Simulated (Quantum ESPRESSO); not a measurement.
# Magnetic state of GdSn3 from several starts

A self-consistent run ends on one state, which hangs on the start. Several orders of GdSn3 are started in Quantum ESPRESSO and their energies compared.

Main program and level: Quantum ESPRESSO 7.5; PBE with U = 4.8 eV on Gd f (atomic projectors); plane waves with SSSP 1.3 efficiency PBE potentials, no spin-orbit coupling.

## (1) Starting point

The structure is cubic, space group Pm-3m (No. 221). The conventional cell has a = 4.670 Å, b = 4.670 Å, c = 4.670 Å, α = 90.00°, β = 90.00°, γ = 90.00°. Nearest to Gd lie 12 Sn at 3.30 Å. Sn has 4 Gd at 3.30 Å and 8 Sn at 3.30 Å nearest. Farther neighbours are not listed.

The cell comes from the Crystallography Open Database.

The settings of this session are cheaper than careful work needs (see the inputs), so it shows what such settings give, not the properties of the crystal.

## (2) Start 1: ferro +

The signs are those of the starting moments on the seeded atoms, the atoms that are given a moment.

File pw.in:

```
&CONTROL
  calculation = 'scf'
  prefix = 'pwscf'
  outdir = './tmp'
  pseudo_dir = './pseudo'
  disk_io = 'nowf'
/
&SYSTEM
  ibrav = 0
  celldm(1) = 8
  nat = 4
  ntyp = 2
  ecutwfc = 60
  ecutrho = 480
  nbnd = 43
  occupations = 'smearing'
  smearing = 'fd'
  degauss = 0.00734986
  nspin = 2
  starting_magnetization(1) = 0.3889
  starting_magnetization(2) = 0
/
&ELECTRONS
  conv_thr = 8d-09
  electron_maxstep = 150
  mixing_beta = 0.3
/
ATOMIC_SPECIES
Gd    157.2500 Gd.paw.z_18.atompaw.wentzcovitch.v1.2.upf
Sn    118.7100 Sn_pbe_v1.uspp.F.UPF
CELL_PARAMETERS alat
   1.1031276252503    0.0000000000000    0.0000000000000
   0.0000000000000    1.1031276252503    0.0000000000000
   0.0000000000000    0.0000000000000    1.1031276252503
ATOMIC_POSITIONS crystal
Gd      0.0000000000    0.0000000000    0.0000000000
Sn      0.0000000000    0.5000000000    0.5000000000
Sn      0.5000000000    0.0000000000    0.5000000000
Sn      0.5000000000    0.5000000000    0.0000000000
K_POINTS automatic
4 4 4 0 0 0
HUBBARD {atomic}
U Gd-4f 4.8000
```

On the command line:

```
OMP_NUM_THREADS=1 mpirun -n 4 pw.x -nk 4 -in pw.in > pw.out
```

Output:

```text
Program PWSCF v.7.5 starts

     file Gd.paw.z_18.atompaw.wentzcovitch.v1.2.upf: wavefunction(s)  6S 0P 5D 0D 4F 0F renormalized
     Message from routine setup:
     using ibrav=0 with symmetry is DISCOURAGED, use correct ibrav instead

     K-points division:     npool     =       4
     Subspace diagonalization in iterative solution of the eigenvalue problem:

     G-vector sticks info
     --------------------
     sticks:   dense  smooth     PW     G-vecs:    dense   smooth      PW
     Sum        2965    1481    437               122057    43147    6763

     Using Slab Decomposition

     bravais-lattice index     =            0
     lattice parameter (alat)  =       8.0000  a.u.
     unit-cell volume          =     687.3014 (a.u.)^3
     number of atoms/cell      =            4
     number of atomic types    =            2
     number of electrons       =        60.00
     number of Kohn-Sham states=           43
     kinetic-energy cutoff     =      60.0000  Ry
     charge density cutoff     =     480.0000  Ry
     scf convergence threshold =      8.0E-09
     mixing beta               =       0.3000
     number of iterations used =            8  plain     mixing
     Exchange-correlation= SLA  PW   PBE  PBE
                           (   1   4   3   4   0   0   0)
     Hubbard projectors: atomic
     Hubbard parameters of DFT+U (Dudarev formulation) in eV:
     U(Gd-4f) =  4.8000

     Internal variables: lda_plus_u =T, lda_plus_u_kind = 0

     Internal variables: orbital_resolved =F, hub_pot_fix =F, apply_U = F

     celldm(1)=   8.000000  celldm(2)=   0.000000  celldm(3)=   0.000000
     celldm(4)=   0.000000  celldm(5)=   0.000000  celldm(6)=   0.000000

     crystal axes: (cart. coord. in units of alat)
               a(1) = (   1.103128   0.000000   0.000000 )
               a(2) = (   0.000000   1.103128   0.000000 )
               a(3) = (   0.000000   0.000000   1.103128 )

     reciprocal axes: (cart. coord. in units 2 pi/alat)
               b(1) = (  0.906513  0.000000  0.000000 )
               b(2) = (  0.000000  0.906513  0.000000 )
               b(3) = (  0.000000  0.000000  0.906513 )

     PseudoPot. # 1 for Gd read from file:
     Gd.paw.z_18.atompaw.wentzcovitch.v1.2.upf
     Pseudo is Projector augmented-wave + core cor, Zval = 18.0
     Generated using ATOMPAW code
     Shape of augmentation charge: BESSEL
     Using radial grid of 1110 points,  8 beta functions with:
                l(1) =   0
                l(2) =   0
                l(3) =   1
                l(4) =   1
                l(5) =   2
                l(6) =   2
                l(7) =   3
                l(8) =   3
     Q(r) pseudized with 0 coefficients

     PseudoPot. # 2 for Sn read from file:
     Sn_pbe_v1.uspp.F.UPF
     Pseudo is Ultrasoft + core correction, Zval = 14.0
     Generated by new atomic code, or converted to UPF format
     Using radial grid of  891 points,  6 beta functions with:
                l(1) =   0
                l(2) =   0
                l(3) =   1
                l(4) =   1
                l(5) =   2
                l(6) =   2
     Q(r) pseudized with  6 coefficients,  rinner =    1.200   1.200   1.200
                                                       1.200   1.200

     atomic species   valence    mass     pseudopotential
     Gd               18.00   157.25000     Gd( 1.00)
     Sn               14.00   118.71000     Sn( 1.00)

     Starting magnetic structure
     atomic species   magnetization
     Gd              0.389
     Sn              0.000

     48 Sym. Ops., with inversion, found

   Cartesian axes

     site n.     atom                  positions (alat units)
         1        Gd     tau(   1) = (   0.0000000   0.0000000   0.0000000  )
         2        Sn     tau(   2) = (   0.0000000   0.5515638   0.5515638  )
         3        Sn     tau(   3) = (   0.5515638   0.0000000   0.5515638  )
         4        Sn     tau(   4) = (   0.5515638   0.5515638   0.0000000  )

     number of k points=    10  Fermi-Dirac smearing, width (Ry)=  0.0073
                       cart. coord. in units 2pi/alat
        k(    1) = (   0.0000000   0.0000000   0.0000000), wk =   0.0156250
        k(    2) = (   0.0000000   0.0000000   0.2266284), wk =   0.0937500
        k(    3) = (   0.0000000   0.0000000  -0.4532567), wk =   0.0468750
        k(    4) = (   0.0000000   0.2266284   0.2266284), wk =   0.1875000
        k(    5) = (   0.0000000   0.2266284  -0.4532567), wk =   0.1875000
        [... 5 further k-points ...]

     Dense  grid:   122057 G-vectors     FFT dimensions: (  64,  64,  64)

     Smooth grid:    43147 G-vectors     FFT dimensions: (  45,  45,  45)

     Generating pointlists ...
     new r_m :   0.3218 (alat units)  2.5741 (a.u.) for type    1
     new r_m :   0.3218 (alat units)  2.5741 (a.u.) for type    2

     Initial potential from superposition of free atoms

     starting charge      56.9947, renormalised to      60.0000

     STARTING HUBBARD OCCUPATIONS:

     =================== HUBBARD OCCUPATIONS ===================
     ------------------------ ATOM    1 ------------------------
     Tr[ns(  1)] (up, down, total) =   7.00000  0.00000  7.00000
     Atomic magnetic moment for atom   1 =   7.00000
     [... lines left out ...]
     Number of occupied Hubbard levels =    7.0000

     Atomic wfc used for Hubbard projectors are NOT orthogonalized

     Starting wfcs are   59 randomized atomic wfcs
     Checking if some PAW data can be deallocated...

     Self-consistent Calculation

     iteration #  1     ecut=    60.00 Ry     beta= 0.30
     Davidson diagonalization with overlap
     ethr =  1.00E-02,  avg # of iterations =  4.1

     =================== HUBBARD OCCUPATIONS ===================
     ------------------------ ATOM    1 ------------------------
     Tr[ns(  1)] (up, down, total) =   5.72174  0.01996  5.74171
     Atomic magnetic moment for atom   1 =   5.70178
     [... lines left out ...]
     Number of occupied Hubbard levels =    5.7417

     total energy              =   -1172.05803336 Ry
     estimated scf accuracy    <       5.61351844 Ry

     total magnetization       =     6.04 Bohr mag/cell
     absolute magnetization    =     6.26 Bohr mag/cell

     iteration #  2     ecut=    60.00 Ry     beta= 0.30
     Davidson diagonalization with overlap
     ethr =  9.36E-03,  avg # of iterations =  2.6

     total energy              =   -1169.26528743 Ry
     estimated scf accuracy    <      35.68547707 Ry

     total magnetization       =     0.67 Bohr mag/cell
     absolute magnetization    =     0.69 Bohr mag/cell

     iteration #  3     ecut=    60.00 Ry     beta= 0.30
     Davidson diagonalization with overlap
     ethr =  9.36E-03,  avg # of iterations =  2.0

     total energy              =   -1173.80660032 Ry
     estimated scf accuracy    <       1.45258869 Ry

     total magnetization       =     6.93 Bohr mag/cell
     absolute magnetization    =     7.04 Bohr mag/cell

     [... further iterations left out ...]

     iteration # 12     ecut=    60.00 Ry     beta= 0.30
     Davidson diagonalization with overlap
     ethr =  6.25E-09,  avg # of iterations =  1.5

     total energy              =   -1173.84071184 Ry
     estimated scf accuracy    <       0.00000274 Ry

     total magnetization       =     7.14 Bohr mag/cell
     absolute magnetization    =     7.27 Bohr mag/cell

     iteration # 13     ecut=    60.00 Ry     beta= 0.30
     Davidson diagonalization with overlap
     ethr =  4.56E-09,  avg # of iterations =  2.3

     total energy              =   -1173.84071270 Ry
     estimated scf accuracy    <       0.00000013 Ry

     total magnetization       =     7.14 Bohr mag/cell
     absolute magnetization    =     7.27 Bohr mag/cell

     iteration # 14     ecut=    60.00 Ry     beta= 0.30
     Davidson diagonalization with overlap
     ethr =  2.11E-10,  avg # of iterations =  3.0

     total energy              =   -1173.84071271 Ry
     estimated scf accuracy    <       0.00000002 Ry

     total magnetization       =     7.14 Bohr mag/cell
     absolute magnetization    =     7.27 Bohr mag/cell

     iteration # 15     ecut=    60.00 Ry     beta= 0.30
     Davidson diagonalization with overlap
     ethr =  3.52E-11,  avg # of iterations =  2.8

     Magnetic moment per site  (integrated on atomic sphere of radius R)
     atom   1 (R=0.322)  charge= 16.0830  magn=  7.1108
     atom   2 (R=0.322)  charge= 12.7252  magn= -0.0119
     atom   3 (R=0.322)  charge= 12.7252  magn= -0.0119
     atom   4 (R=0.322)  charge= 12.7252  magn= -0.0119

     End of self-consistent calculation

     =================== HUBBARD OCCUPATIONS ===================
     ------------------------ ATOM    1 ------------------------
     Tr[ns(  1)] (up, down, total) =   7.00159  0.04560  7.04719
     Atomic magnetic moment for atom   1 =   6.95600
     [... lines left out ...]
     Number of occupied Hubbard levels =    7.0472

     [... lines left out ...]
     the Fermi energy is    13.3320 ev

!    total energy              =   -1173.84071272 Ry
     estimated scf accuracy    <          4.5E-09 Ry
     smearing contrib. (-TS)   =      -0.00569761 Ry
     internal energy E=F+TS    =   -1173.83501511 Ry

     The total energy is F=E-TS. E is the sum of the following terms:
     one-electron contribution =    -235.61521329 Ry
     hartree contribution      =     164.50528092 Ry
     xc contribution           =    -166.53583529 Ry
     ewald contribution        =    -470.64286613 Ry
     Hubbard energy            =       0.00770387 Ry
     one-center paw contrib.   =    -465.55408517 Ry

     total magnetization       =     7.14 Bohr mag/cell
     absolute magnetization    =     7.27 Bohr mag/cell

     convergence has been achieved in  15 iterations

=------------------------------------------------------------------------------=
   JOB DONE.
=------------------------------------------------------------------------------=
```

Wall time 54 s (4 MPI ranks of Arm Neoverse V2, shared host); peak memory 1.7 GiB; 3.6 min of CPU time.

Spin moment in the atom's sphere by atom:

```tsv
atom	spin moment in the atom's sphere (μB)
Gd1	7.11
Sn2	-0.01
Sn3	-0.01
Sn4	-0.01
```

This step gave:

```yaml
smearing_term_ts: 0.07752 eV
magnetization: 7.143 μB
absolute_magnetization: 7.266 μB
final_state: ferromagnetic
```

[end of part 1 of 3]

[Logs and program files are shortened in this print: banners, set-up blocks, solver, clock and traceback lines can be left out without a mark of their own.]

[Logs are printed without paths, hosts, clocks, repeated set-up lines and the standing remarks that a program may print on its own settings, such as how far it seeks lower states.]

[Hosts, paths, dates, database ids (printed as entryN), source tags and the programs' standing remarks are cut or masked in the printed files.]

[Where a cell is said to come from a database of computed structures, the database is the Materials Project.]
